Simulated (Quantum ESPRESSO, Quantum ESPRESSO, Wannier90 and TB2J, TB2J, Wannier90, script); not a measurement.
**CoH: do exchange couplings predict the energies of magnetic orders?**

How well do couplings taken about one state of CoH predict the energy of another order?

Method: PBE, plane waves, collinear spins, in Quantum ESPRESSO, Wannier90 and TB2J.

### 1. The structure

Symmetry: Fm-3m, No. 225, cubic system. Conventional cell: a = 3.686 Å, b = 3.686 Å, c = 3.686 Å, α = 90.00°, β = 90.00°, γ = 90.00°. Nearest to Co lie 6 H at 1.84 Å. H has 6 Co at 1.84 Å nearest. Farther neighbours are not listed.

The cell is taken from the Materials Project. The cell comes from a database of computed structures and need not be a phase that has been made.

### 2. The magnetic state

Isotropic couplings come from the two spin channels of a collinear state, so this run has no spin–orbit coupling. It also sets the energy scale for the windows.

Starting order: parallel moments.

Contents of scf.in:

```
&control
  calculation = 'scf', prefix = 'w', outdir = './tmp', pseudo_dir = './pseudo'
/
&system
  ibrav = 0, nat = 2, ntyp = 2
  ecutwfc = 82
  occupations = 'smearing', smearing = 'fd', degauss = 0.003675
  nbnd = 17
  nspin = 2
  starting_magnetization(1) = 0.176
/
&electrons
  conv_thr = 1e-09, mixing_beta = 0.4, mixing_mode = 'plain', electron_maxstep = 100
/
CELL_PARAMETERS angstrom
 0.00000000 1.84296171 1.84296171
 1.84296171 0.00000000 1.84296171
 1.84296171 1.84296171 0.00000000
ATOMIC_SPECIES
 Co 1.0 Co.upf
 H 1.0 H.upf
ATOMIC_POSITIONS crystal
 Co 0.00000000 0.00000000 0.00000000
 H 0.50000000 0.50000000 0.50000000
K_POINTS automatic
 10 10 10 0 0 0
```

Launch:

```console
OMP_NUM_THREADS=1 mpirun -n 4 pw.x -nk 4 -in scf.in > scf.out
```

Numbers of over 12 decimals in the logs are rounded to 6 here.

Output:

```text
[excerpt: banner, timings and solver notes left out]
Program PWSCF v.7.5 starts
     bravais-lattice index     =            0
     lattice parameter (alat)  =       4.9253  a.u.
     unit-cell volume          =      84.4842 (a.u.)^3
     number of atoms/cell      =            2
     number of atomic types    =            2
     number of electrons       =        18.00
     number of Kohn-Sham states=           17
     kinetic-energy cutoff     =      82.0000  Ry
     charge density cutoff     =     328.0000  Ry
     scf convergence threshold =      1.0E-09
     mixing beta               =       0.4000
     number of iterations used =            8  plain     mixing
     Exchange-correlation= PBE
                           (   1   4   3   4   0   0   0)
     celldm(1)=   4.925272  celldm(2)=   0.000000  celldm(3)=   0.000000
     celldm(4)=   0.000000  celldm(5)=   0.000000  celldm(6)=   0.000000
     crystal axes: (cart. coord. in units of alat)
               a(1) = (   0.000000   0.707107   0.707107 )
               a(2) = (   0.707107   0.000000   0.707107 )
               a(3) = (   0.707107   0.707107   0.000000 )
     reciprocal axes: (cart. coord. in units 2 pi/alat)
               b(1) = ( -0.707107  0.707107  0.707107 )
               b(2) = (  0.707107 -0.707107  0.707107 )
               b(3) = (  0.707107  0.707107 -0.707107 )
     PseudoPot. # 1 for Co read from file:
     ./pseudo/Co.upf
     Pseudo is Norm-conserving + core correction, Zval = 17.0
     Generated using ONCVPSP code by D. R. Hamann
     PseudoPot. # 2 for H  read from file:
     ./pseudo/H.upf
     Pseudo is Norm-conserving, Zval =  1.0
     Generated using ONCVPSP code by D. R. Hamann
     atomic species   valence    mass     pseudopotential
     Co               17.00     1.00000     Co( 1.00)
     H                 1.00     1.00000     H ( 1.00)
     Starting magnetic structure
     atomic species   magnetization
     Co              0.176
     H               0.000
     48 Sym. Ops., with inversion, found
   Cartesian axes
     site n.     atom                  positions (alat units)
         1        Co     tau(   1) = (   0.0000000   0.0000000   0.0000000  )
         2        H      tau(   2) = (   0.7071068   0.7071068   0.7071068  )
     number of k points=    47  Fermi-Dirac smearing, width (Ry)=  0.0037
[... cut ...]
          k = 0.0000-0.4243 0.5657 (  1064 PWs)   bands (ev):
   -76.2265 -39.5503 -39.5406 -39.4635  11.1108  15.1648  16.0657  17.5415
    18.7412  21.1276  23.6538  24.7109  29.8803  37.2341  45.2335  46.9721
    50.9236
          k =-0.7071 0.1414 0.0000 (  1058 PWs)   bands (ev):
   -76.2252 -39.5919 -39.4915 -39.4803  10.4906  14.9762  17.2392  18.2401
    19.0213  20.6940  22.6623  27.8152  27.8571  36.0961  37.4703  52.6843
    55.6631
          k =-0.1414-0.4243 0.7071 (  1058 PWs)   bands (ev):
   -76.2278 -39.5642 -39.5133 -39.4658  10.8836  15.4708  15.7266  17.5794
    18.7177  20.3945  24.4450  26.0257  28.6861  39.9570  41.7925  45.9023
    52.5999
          k =-0.0707-0.3536 0.6364 (  1066 PWs)   bands (ev):
   -76.2262 -39.5544 -39.5312 -39.4724  11.1095  15.4344  15.8054  17.4656
    18.8761  21.3415  23.6567  25.2542  27.9655  40.0529  43.7781  45.5645
    49.9165
          k =-0.7071 0.2828 0.0000 (  1060 PWs)   bands (ev):
   -76.2252 -39.5610 -39.5224 -39.4821  10.9770  15.3832  16.1230  17.5931
    19.0223  22.3034  22.9059  25.3555  26.8575  40.3675  41.4997  46.6500
    50.4518
     the Fermi energy is    18.2203 ev
!    total energy              =    -307.23376099 Ry
     estimated scf accuracy    <          1.1E-10 Ry
     smearing contrib. (-TS)   =      -0.00066508 Ry
     internal energy E=F+TS    =    -307.23309591 Ry
     The total energy is F=E-TS. E is the sum of the following terms:
     one-electron contribution =    -133.29166873 Ry
     hartree contribution      =      79.14728275 Ry
     xc contribution           =     -56.88121148 Ry
     ewald contribution        =    -196.20749844 Ry
     total magnetization       =     1.24 Bohr mag/cell
     absolute magnetization    =     1.38 Bohr mag/cell
     convergence has been achieved in  11 iterations
     XML data file, charge density, pseudopotentials, collected wavefunctions
     Called by init_run:
     Called by electrons:
     Called by c_bands:
     Called by *egterg:
     Called by h_psi:
                                        0.00s GPU  (     841 calls)
     General routines
     Parallel routines
=------------------------------------------------------------------------------=
   JOB DONE.
=------------------------------------------------------------------------------=
=------------------------------------------------------------------------------=
   JOB DONE.
=------------------------------------------------------------------------------=
```

Elapsed: 8 s, on 4 MPI ranks of Arm Neoverse V2, shared host; 32 s of CPU time.

Numbers from this step:

- Fermi energy: 18.22 eV
- magnetization: 1.24 μB
- absolute magnetization: 1.38 μB

Spin moment in the sphere by atom:

| atom | spin moment in the sphere (μB) |
| --- | --- |
| Co1 | 1.24 |
| H2 | -0.02 |

The run ends ferromagnetic, in the typed pattern.

### 3. States on the Wannier mesh

This interface needs every point of a uniform mesh, without symmetry, and many empty states for the outer window.

Contents of nscf.in:

```
&control
  calculation = 'nscf', prefix = 'w', outdir = './tmp', pseudo_dir = './pseudo', verbosity = 'low'
/
&system
  ibrav = 0, nat = 2, ntyp = 2
  ecutwfc = 82
  occupations = 'smearing', smearing = 'fd', degauss = 0.003675
  nbnd = 26
  nspin = 2
  starting_magnetization(1) = 0.176
  nosym = .true., noinv = .true.
/
&electrons
  conv_thr = 1e-09, mixing_beta = 0.4, mixing_mode = 'plain', electron_maxstep = 100, diago_full_acc = .true.
/
CELL_PARAMETERS angstrom
 0.00000000 1.84296171 1.84296171
 1.84296171 0.00000000 1.84296171
 1.84296171 1.84296171 0.00000000
ATOMIC_SPECIES
 Co 1.0 Co.upf
 H 1.0 H.upf
ATOMIC_POSITIONS crystal
 Co 0.00000000 0.00000000 0.00000000
 H 0.50000000 0.50000000 0.50000000
K_POINTS crystal
216
 0.0000000000 0.0000000000 0.0000000000 0.00462963
 0.0000000000 0.0000000000 0.1666666667 0.00462963
 0.0000000000 0.0000000000 0.3333333333 0.00462963
 ... (the rest of the uniform mesh)
```

Launch:

```console
OMP_NUM_THREADS=1 mpirun -n 4 pw.x -nk 4 -in nscf.in > nscf.out
```

Output:

```text
[excerpt: banner, timings and solver notes left out]
[banner, memory and clock lines left out]
     bravais-lattice index     =            0
     lattice parameter (alat)  =       4.9253  a.u.
     unit-cell volume          =      84.4842 (a.u.)^3
     number of atoms/cell      =            2
     number of atomic types    =            2
     number of electrons       =        18.00
     number of Kohn-Sham states=           26
     kinetic-energy cutoff     =      82.0000  Ry
     charge density cutoff     =     328.0000  Ry
[...]
new r_m :   0.2917 (alat units)  1.4366 (a.u.) for type    2
     The potential is recalculated from file :
     ./tmp/w.save/charge-density
     Starting wfcs are   11 randomized atomic wfcs +   15 random wfcs
     Band Structure Calculation
     End of band structure calculation
     Number of k-points >= 100: set verbosity='high' to print the bands.
     the Fermi energy is    18.2324 ev
     (compare with:    18.2203 eV, computed in scf)
     XML data file, pseudopotentials, collected wavefunctions
                                        0.00s GPU  (    2954 calls)
                                        0.00s GPU  (    2954 calls)
```

It took 27 s on 4 MPI ranks; 1.8 min of CPU time.

### 4. The interface to Wannier90, spin up

Overlaps and projections are written for Wannier90; the same call with spin_component = 'down' serves the other channel.

Contents of pw2wan.in:

```
&inputpp
  outdir = './tmp', prefix = 'w', seedname = 'w_up'
  write_mmn = .true., write_amn = .true., spin_component = 'up'
/
```

Launch:

```console
OMP_NUM_THREADS=1 mpirun -n 4 pw2wannier90.x -in pw2wan.in > pw2wannier90_up.out
```

Output:

```text
[excerpt: banner, timings and solver notes left out]
[banner, memory and clock lines left out]
     Reading nscf_save data
     ./tmp/w.save/
     IMPORTANT: XC functional enforced from input :
     Exchange-correlation= PBE
                           (   1   4   3   4   0   0   0)
     Any further DFT definition will be discarded
     Please, verify this is what you really want
     Reading collected, re-writing distributed wavefunctions
      Spin CASE ( up )
  Wannier mode is: standalone
  -----------------
  *** Reading nnkp
  -----------------
[...]
0.000000    0.000000    0.000000  1  2  1    1.000000
[... cut ...]
  Reading data about k-point neighbours
  All neighbours are found
  Opening pp-files
  *** Compute  A projections
  Number of local k points =      432
     431     432
  AMN calculated
  ---------------
  *** Compute  M
  ---------------
  Number of local k points =      432
     431     432
  MMN calculated
  *** Orbital terms are not computed
  *** SHC terms are not computed
  ----------------
  *** Write bands
  ----------------
  *** Plot info is not printed
  *** Parity info is not printed
  ------------
  *** Stop pp
  ------------
     Internal routines:
     Internal routines:
```

Run time: 8.3 s. Hardware: 4 MPI ranks; 33 s of CPU time.

### 5. Wannier90, spin up

The subspace is chosen for smoothness across the zone with the frozen states kept; with no localisation steps the functions are the projections of the trial orbitals on that subspace.

Contents of w_up.win:

```
num_wann = 10
num_bands = 22
exclude_bands = 1-4
dis_win_max = 70.8
dis_froz_max = 21.22
dis_num_iter = 200
dis_conv_tol = 1e-7
dis_mix_ratio = 0.8
num_iter = 0
conv_tol = 1e-6
conv_window = 4
num_print_cycles = 50
guiding_centres = true
write_hr = true
write_xyz = true
begin projections
f=0.000000,0.000000,0.000000:s;p;d
f=0.500000,0.500000,0.500000:s
end projections
begin unit_cell_cart
ang
 0.00000000 1.84296171 1.84296171
 1.84296171 0.00000000 1.84296171
 1.84296171 1.84296171 0.00000000
end unit_cell_cart
begin atoms_frac
Co 0.00000000 0.00000000 0.00000000
H 0.50000000 0.50000000 0.50000000
end atoms_frac
mp_grid = 6 6 6
begin kpoints
 0.0000000000 0.0000000000 0.0000000000
 0.0000000000 0.0000000000 0.1666666667
 0.0000000000 0.0000000000 0.3333333333
 ... (the rest of the uniform mesh)
end kpoints
```

Launch:

```console
OMP_NUM_THREADS=1 mpirun -n 4 wannier90.x w_up > wannier90_up.out
```

Output:

```text
[excerpt: banners, tables of k-points and intermediate centres left out]
                                    SYSTEM
                                    ------
                              Lattice Vectors (Ang)
                    a_1     0.000000   1.842962   1.842962
                    a_2     1.842962   0.000000   1.842962
                    a_3     1.842962   1.842962   0.000000
                   Unit Cell Volume:      12.51927  (Ang^3)
                        Reciprocal-Space Vectors (Ang^-1)
                    b_1    -1.704643   1.704643   1.704643
[...]
 All done: wannier90 exiting
```

Read from the output:

| Property | Result |
| --- | --- |
| gauge-invariant spread | 4.882 Å² |
| diagonal spread | 0 Å² |
| off-diagonal spread | 3.853 Å² |
| total spread | 8.735 Å² |

Interpolated by postw90 (geninterp) along a path through the zone, the model misses the run's bands near the Fermi energy by 24 meV r.m.s. (131 meV at most).

### 6. Wannier90, spin down

w_dn.win is the same file as w_up.win; the overlaps are those of the other spin channel.

Launch:

```console
OMP_NUM_THREADS=1 mpirun -n 4 wannier90.x w_dn > wannier90_dn.out
```

Output:

```text
[excerpt: banners, tables of k-points and intermediate centres left out]
                                    SYSTEM
                                    ------
                              Lattice Vectors (Ang)
                    a_1     0.000000   1.842962   1.842962
                    a_2     1.842962   0.000000   1.842962
                    a_3     1.842962   1.842962   0.000000
                   Unit Cell Volume:      12.51927  (Ang^3)
                        Reciprocal-Space Vectors (Ang^-1)
                    b_1    -1.704643   1.704643   1.704643
[...]
 All done: wannier90 exiting
```

Read from the output:

| Quantity | Value |
| --- | --- |
| gauge-invariant spread | 4.977 Å² |
| diagonal spread | 0 Å² |
| off-diagonal spread | 3.952 Å² |
| total spread | 8.929 Å² |

Interpolated by postw90 (geninterp) along a path through the zone, the model misses the run's bands near the Fermi energy by 8.4 meV r.m.s. (62 meV at most).

### 7. Couplings by TB2J, mesh 11×11×11

TB2J builds Green's functions from the two spin models and rotates the on-site exchange splitting of each magnetic atom.

Launch:

```console
OMP_NUM_THREADS=1 wann2J.py --posfile POSCAR --efermi 18.2203 --kmesh 11 11 11 --elements Co --prefix_up w_up --prefix_down w_dn --emin -13.8 --nz 60 --rcut 8 --np 1 --output_path TB2J_results > tb2j.out
```

Output:

```text
TB2J version 0.9.22
Copyright (C) 2018-2026  TB2J group.
This software is distributed with the 2-Clause BSD License, without any warranty. For more details, see the LICENSE file delivered with this software.
Reading atomic structure from file ./POSCAR.
Reading Wannier90 hamiltonian: spin up.
Reading Wannier90 hamiltonian: spin down.
Starting to calculate exchange.
Using CPU for calculation.
starting to prepare eigenvalues and eigenvectors for 1331 k-points...
Finished preparing eigenvalues and eigenvectors.
starting to prepare eigenvalues and eigenvectors for 1331 k-points...
Finished preparing eigenvalues and eigenvectors.
A gap is found at -13.150253, set emin to it.
Green's function Calculation started.
All calculation finished. The results are in TB2J_results directory.
```

The first shells (meV; mean, least and largest); the sums below use all pairs:

| pair | distance (Å) | pairs | mean | least | largest |
| --- | --- | --- | --- | --- | --- |
| Co-Co | 2.606 | 12 | 7.90 | 7.87 | 7.93 |
| Co-Co | 3.686 | 6 | -0.747 | -0.747 | -0.747 |
| Co-Co | 4.514 | 24 | 0.371 | 0.363 | 0.375 |
| Co-Co | 5.213 | 12 | -0.271 | -0.285 | -0.256 |
| Co-Co | 5.828 | 24 | -0.144 | -0.146 | -0.142 |
| Co-Co | 6.384 | 8 | -0.101 | -0.102 | -0.1 |
| Co-Co | 6.896 | 48 | 0.212 | 0.205 | 0.219 |
| Co-Co | 7.372 | 6 | -0.0516 | -0.0516 | -0.0516 |

(Continued in part 2 of 2.)

[Logs and program files are shortened in this print: banners, set-up blocks, solver, clock and traceback lines can be left out without a mark of their own.]

[Logs are printed without paths, hosts, clocks, repeated set-up lines and the standing remarks that a program may print on its own settings, such as how far it seeks lower states.]

[Hosts, paths, dates, database ids (printed as entryN), source tags and the programs' standing remarks are cut or masked in the printed files.]

[Where a cell is said to come from a database of computed structures, the database is the Materials Project.]

[Lattice constants of own cells that a recipe calls measured were typed without a cited source.]
